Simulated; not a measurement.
# Au_Zn in ZnS (F-43m), charge −1, part 2 of 2

Aim: the structure, spin and electronic states of Au_Zn in ZnS (F-43m) with charge −1. The model is a cell of 54 host atoms with 1 Zn taken out and 1 Au put in.

Plane-wave PAW DFT, r2SCAN; relaxation and single points of a defect supercell at fixed charge in a uniform background.

So far: The starting structure; Relaxation, r2SCAN.

**3. Levels and charges at this geometry**

Level of this step: plane-wave PAW DFT, r2SCAN; single point of a charged defect supercell on the structure relaxed with r2SCAN; PAW set soft_1.

Defect states can disperse in a cell of this size, so the energy is taken again at a 2×2×2 shifted mesh, on the relaxed structure. This run also reports how far each state near the gap is spread.

The sampling is now a 2×2×2 shifted mesh.

qm1.point/input.yaml

```yaml
crystal:
  checkpoint: "../qm1.relax.run"
  host: checkpoint
total_charge: -1
basis:
  ecutwfc: 500
  xc_grid: 2
hamiltonian:
  xc: r2scan
  pseudopotentials: { kind: paw, paw: { folder: soft_1 } }
kpoints:
  mp_grid: { grid: [2, 2, 2], shift: [0.5, 0.5, 0.5] }
scf:
  occupations: { method: fermi_dirac, width: 0.01 }
  max_iter: 60
output:
  forces: true
  eigenvalues: true
  charged_corrections:
    epsilon: 6.09
    static_epsilon: 9.21
    defect_position: [0.666667, 0.333333, 0.666667]
  eigenstates: { localisation: true }
  populations: true
  band_densities: [{ bands: [v1, v1] }, { bands: [c1, c1] }]
  write_density: true
  write_potential: true
  volumetric_format: npy
  elf: true
checkpoint:
  read: "../qm1.relax.run"
  write: "../qm1.point.run"
  compress: false
  write_wavefunctions: false
  write_every: 100000
```

Command:

```console
> dft run input.yaml --threads 4 --pin off --max-ram 15073MiB --backend cpu --events-out ev --progress --plain --runs-dir out
```

Numbers of over 12 decimals in the logs are rounded to 6 here.

The log of the run:

```text
[...]
crystal.checkpoint: the structure is that of <dir>, a `relax` run, at its step 20: its result, under r2scan at a charge of -1 e; 54 atoms read, 0 with a starting moment; crystal.structure_sha256 for this input is
[...]
Crystal: 54 atoms, lattice volume = 1057.178 Å³
Basis set: ecut = 500 eV, 26813 PW (Γ), exchange–correlation on 180×180×180 points (8 copies of the dense FFT grid, shifted against one another)
Bands: 301, of which v1, the nominal top of the filled ones, is band 247 counted from 1 (246 counted from 0)
Symmetry: 1 space group operations
[...]
k-points: 4 of 8 (time reversal used)
[...]
Stability of the state it starts from, as read at its close in the unpolarized treatment: not read negative (Ritz values of 1 − χ₀K, real part plus size of imaginary part, from 1.1 to 2.1, by its mixing steps under no symmetry)
[...]
SCF iter   8: F=-124133.117130 eV  HF=-124133.117130 eV  |F-HF|=3.33e-9  |Δ(HF+E_count)|=   6.02e-8  Δρ=1.72e-6  dr2=2.13e-8  dr2_τ=7.83e-10  ethr=2.02e-11  ⟨swp⟩=23.2  Hψ=13406  notcnv=0
SCF 1 converged in 8 iterations: F = -124133.117130 eV  dr2 = 2.13e-8
[...]
SCF converged after 8 iterations
Free energy (F): -124133.117130 eV
[...]
Internal energy: -124133.117130 eV  (E = F + TS)
E sigma→0 (E₀):  -124133.117130 eV
Fermi energy:    7.670022 eV
[...]
--- Forces (eV/Å), atoms counted from 1 ---
  atom   1  Zn     0.02236105     0.03053964     0.02402612
  atom   2  S     -0.01812041    -0.02456537    -0.01892971
  [... 2 atoms left out ...]
  atom   5  Zn     0.02855347     0.02807693     0.02598648
  [... 3 atoms left out ...]
  atom   9  Zn     0.02161784     0.01770610     0.03287521
  [... 1 atom left out ...]
  atom  11  Zn     0.02166028     0.03299421     0.03281996
  [... 10 atoms left out ...]
  atom  22  S      0.05413415     0.01370987     0.05135757
  [... 1 atom left out ...]
  atom  24  S     -0.07944711    -0.05188134    -0.00428671
  [... 3 atoms left out ...]
  atom  28  S     -0.08704822    -0.06305909    -0.09210923
  [... 8 atoms left out ...]
  atom  37  Zn     0.02486136     0.02909703     0.03050894
  [... 2 atoms left out ...]
  atom  40  S     -0.00352949    -0.05276588    -0.08017004
  [... 2 atoms left out ...]
  atom  43  Zn     0.03046889     0.03312668     0.02419262
  [... 3 atoms left out ...]
  atom  47  Au     0.07338387     0.13586162     0.07588931
  [... 7 atoms left out ...]
  max |Σ_I F_I| component: 7.84e-4 eV/Å
--- Charged-cell corrections in eV (Makov–Payne, q = -1.000 e, ε = 6.090 of the electrons, 9.210 with the ions) ---
[...]
E_corr1          = +0.335193  (monopole, q²α_M/2εL)
  F Makov-Payne    = n/a  (the rows are of the electrons' constant alone; dft place-levels tells what screens the charge)
[...]
--- Band table (eV) ---
[...]
[... further k-points left out ...]
--- Löwdin populations: 54 sites ---
  site symbol       q [e]
     0     Zn     10.6802
     1      S      7.1419
  [... 2 atoms left out ...]
     4     Zn     10.6782
  [... 3 atoms left out ...]
     8     Zn     10.6783
  [... 1 atom left out ...]
    10     Zn     10.6785
  [... 10 atoms left out ...]
    21      S      6.9929
  [... 1 atom left out ...]
    23      S      7.1226
  [... 3 atoms left out ...]
    27      S      7.0007
  [... 8 atoms left out ...]
    36     Zn     10.6782
  [... 2 atoms left out ...]
    39      S      7.1228
  [... 2 atoms left out ...]
    42     Zn     10.6785
  [... 3 atoms left out ...]
    46     Au     18.6248
  [... 7 atoms left out ...]
  spilling = 0.010587 (of n_electrons = 494.000000)
--- Band densities, each state counted as filled ---
  window                                       electrons  max residual (eV)  cut levels
  bands: [v1, v1]                               2.000000             2.5e-9           0
  bands: [c1, c1]                               2.000000             2.2e-4           0
```

Wall time 3.7 min (4 threads of Arm Neoverse V1, shared host); peak memory 7.2 GiB.

Reading the cycles: dr2 is the Hartree energy of the density residual (eV), the measure of convergence; HF is the Harris–Foulkes estimate of the energy, which meets the free energy F at convergence.

Under r2SCAN at a 2×2×2 shifted mesh the largest force component on this structure is 0.14 eV/Å, so it isn't at rest in these settings.

From eigenstates.tsv, first k-point; energies on the run's zero. The participation number counts the atoms that a state is spread over, of 54; bands count from 0.

```csv
spin,band,energy (eV),occupation,participation,largest share on,share
both,241,5.365,2.00,17.0,Au47,0.15
both,242,5.464,2.00,29.8,Au47,0.11
both,243,5.517,2.00,36.1,Au47,0.05
both,244,5.776,2.00,11.4,Au47,0.23
both,245,6.191,2.00,7.5,Au47,0.21
both,246,6.406,2.00,7.0,Au47,0.31
both,247,8.930,0.00,51.5,Zn1,0.03
both,248,9.606,0.00,46.8,Zn33,0.03
both,249,9.813,0.00,41.2,Zn21,0.06
both,250,9.930,0.00,48.4,Zn27,0.04
both,251,9.931,0.00,48.7,Zn33,0.03
```

Under r2SCAN at the first k-point of a 2×2×2 shifted mesh, the highest filled state is spread over 7 of 54 atoms, and the lowest empty one, 2.52 eV above it, is spread over 52 of 54 atoms.

Valence electrons by atom (Löwdin), nearest atoms first, with the excess over far atoms of the same element, which can also hold differences between inequivalent host sites (the log counts sites from 0):

```csv
atom,distance from the centre (Å),electrons,excess
Au47,0.72,18.625,-
S40,2.32,7.123,-0.021
S24,2.32,7.123,-0.021
S28,2.60,7.001,-0.143
S22,2.66,6.993,-0.151
Zn37,3.75,10.678,-0.001
Zn5,3.75,10.678,-0.001
Zn11,3.76,10.679,-0.001
```

Smooth density of the highest filled band in the ac plane at fractional y = 0.333, through the centre, with atoms of Zn and Au within 0.45 Å of it.

Ten steps, logarithmic in the rise over the least value, from '0' (0.00 Å⁻³) to '9' (0.37 Å⁻³), each cell a mean:
```
00000000001210001111143000000000
00000000000000011110011000000000
00000000000000024543100000000000
00000000000000013555420000000000
00000000000000000234321000000000
00000000000000111221110000000000
00000000011000123456530000000001
41000000024410123346885101210024
32000000013310012259987412431002
00001111100000001227966522554101
11001111110001121122224421455201
11000010010001122112233320244301
11000000000000112210122210012100
00000000000000001110000100000000
00000000000000000000110000000001
31000000001100000000243000000002
21000000000100000110143100000000
00000000000000000111000000000000
00000010000000000111000000000000
00000000000000001111000000000000
00000000000000000011000000000000
00000000000000000000000000000000
00000000001000001000110000000000
00000000003200011110242000000000
```
Columns run along a (11.4 Å), rows up along c (11.4 Å). Atoms in or near the plane, at fractional coordinates: Zn at (0.00, 0.00), Zn at (0.00, 0.34), Zn at (0.00, 0.67), Zn at (0.34, 0.00), Zn at (0.33, 0.33), Zn at (0.33, 0.67), Zn at (0.67, 0.00), Zn at (0.67, 0.33), Au at (0.62, 0.62).

Smooth density of the lowest empty band in the ac plane at fractional y = 0.333, through the centre, with atoms of Zn and Au within 0.45 Å of it.

Ten steps, logarithmic in the rise over the least value, from '0' (0.03 × 1e-2 Å⁻³) to '9' (1.06 × 1e-2 Å⁻³), each cell a mean:
```
86433553457865334423577665554456
66643676446666446653456665566545
56654577655676545664357775356764
45665455555666644553135676534665
55666655556666654432024566655455
66666677777776665554223456677666
66666677767777655556422345567766
85654456669866654346631222356658
74443334557755532048855421023446
44432455445555433316856543244423
34431367654565445541124554456652
23443135654555544553134555445664
33455443445555554433345666554443
44555666666766655555566666666554
55555667767777655665567776667656
95544556769977655555697776666668
75432455667866645545588676555556
66532576556777536664566775466534
35542577755677524675357776457763
23332256654566541455346676546765
32333223333455553112345666654343
44333344433455554433455666666543
55533345655555444444356665566755
96542224668855432344687665555668
```
Columns run along a (11.4 Å), rows up along c (11.4 Å). Atoms in or near the plane, at fractional coordinates: Zn at (0.00, 0.00), Zn at (0.00, 0.34), Zn at (0.00, 0.67), Zn at (0.34, 0.00), Zn at (0.33, 0.33), Zn at (0.33, 0.67), Zn at (0.67, 0.00), Zn at (0.67, 0.33), Au at (0.62, 0.62).

Electrostatic potential energy in the ac plane at fractional y = 0.333, through the centre, with atoms of Zn and Au within 0.45 Å of it. With pseudopotentials it is smooth inside the atoms' cores, unlike the true potential.

Values in eV, 13 rows by 16 columns, each cell a mean:
```
-39 -11   5   2  -2 -34 -28   4   2   0 -29 -35   1   4   2 -13
  6   6   6  -6  -1   7   5   8  -2  -6   6   5   7   3  -7   3
  9  10  10   7   4   8  10  11   9   7   9  11  11  10   6   5
-15   8  10   5 -25 -28   2  10   6  -8  -1  10  11  10  -1 -31
-49  -7   7   5 -16 -50 -24   7   4 -26 -36  -7   9   7   3 -33
 -5   2   4  -7   1  -1  -1   6   3  -2 -18  -9   8   1  -8   3
 10  10  10   4   3   9  10  10   7   5   8   9  10   9   2   5
 -5   9  10   7 -11  -9   7  10   9  -3 -12   4  10  10   1 -19
-49  -5   8   7 -25 -54 -19   8   8  -9 -51 -35   4   9   2 -40
-16  -3   4  -4   1 -16 -14   5  -2   0 -10 -22   1   1  -3   0
  9   9   8  -1   0   8   9   9   3  -3   7   8   9   6  -3   4
  6  10  10   8   0   3   9  10   9   3   2   9  10  10   5  -2
-37   2  10   7 -24 -46 -11   9   9 -14 -46 -18   8   9   0 -42
```
Columns run along a (11.4 Å; values clipped at the 3rd and 97th percentile), rows up along c (11.4 Å). Atoms in or near the plane, at fractional coordinates: Zn at (0.00, 0.00), Zn at (0.00, 0.34), Zn at (0.00, 0.67), Zn at (0.34, 0.00), Zn at (0.33, 0.33), Zn at (0.33, 0.67), Zn at (0.67, 0.00), Zn at (0.67, 0.33), Au at (0.62, 0.62).

From the caveats of place-levels on the r2SCAN run of this state at a 2×2×2 shifted mesh, each cut to its opening words:

- charge −1: its alignment with the host at atomic sites is doubtful: the mean over the far sites moves by +0.1133 eV from their farther parts to their nearer, more than [...]

**4. What came out**

| Quantity | Value |
| --- | --- |
| charge | −1 |
| total moment | none, the run has no spin polarisation |
| energy gained in the first finished relaxation of this state as set up | 1.19 eV, from the randomly displaced start |
| largest displacement from the ideal sites | 0.72 Å |
| neighbours of Au47 | S 2.30, S 2.32, S 2.79, S 2.80, Zn 3.35, Zn 3.35, Zn 3.39, Zn 3.39 Å |
| correction by place-levels, image charge and alignment (r2SCAN) | 0.02 eV |
| move of Au47 off its site | 0.72 Å |
| highest filled state at the first k-point | spread over 7 of 54 atoms |
| lowest empty state at the first k-point | 2.52 eV above it, spread over 52 of 54 atoms |

In words: At charge −1 the cell relaxes by 1.19 eV from its start (a figure that depends in part on that start) in its first finished relaxation; after the last one (r2SCAN) atoms stand up to 0.72 Å from the ideal sites; at the first k-point the highest filled state is spread over 7 of 54 atoms and the lowest empty one lies 2.52 eV above it. place-levels (r2SCAN) holds charge −1 at 0 μB, and puts (0/−1) at 0.80 eV above the valence top, with a gap of 2.70 eV. The energy fell by 1.191 eV from the randomly displaced start; against the sites as typed, Au47 ends farthest off, by 0.72 Å, once the mean shift is taken out. Au47 ends 0.72 Å from where it was put, so the defect's name tells the start alone. Against a neutral run at the same places, place-levels reads the difference in charge as narrow (1.30 Å where it is widest against the cell, wide from 1.62 Å); the carrier so read can be that of either run. Limits: r2SCAN makes the gap too small and tends to spread out bound carriers; spin–orbit coupling, which can matter with heavy atoms, is left out; force components of up to 0.14 eV/Å remain in a run at the final settings.

[Logs are printed without paths, hosts, clocks, repeated set-up lines and the standing remarks that a program may print on its own settings, such as how far it seeks lower states.]

[Hosts, paths, dates, database ids (printed as entryN), source tags and the programs' standing remarks are cut or masked in the printed files.]

[A defect's name tells the site on which it was built; relaxed atoms can leave that site.]

[For some hosts the program warned that the k-mesh of the response run may be too coarse for force constants and the static dielectric constant; such warnings are not shown here.]
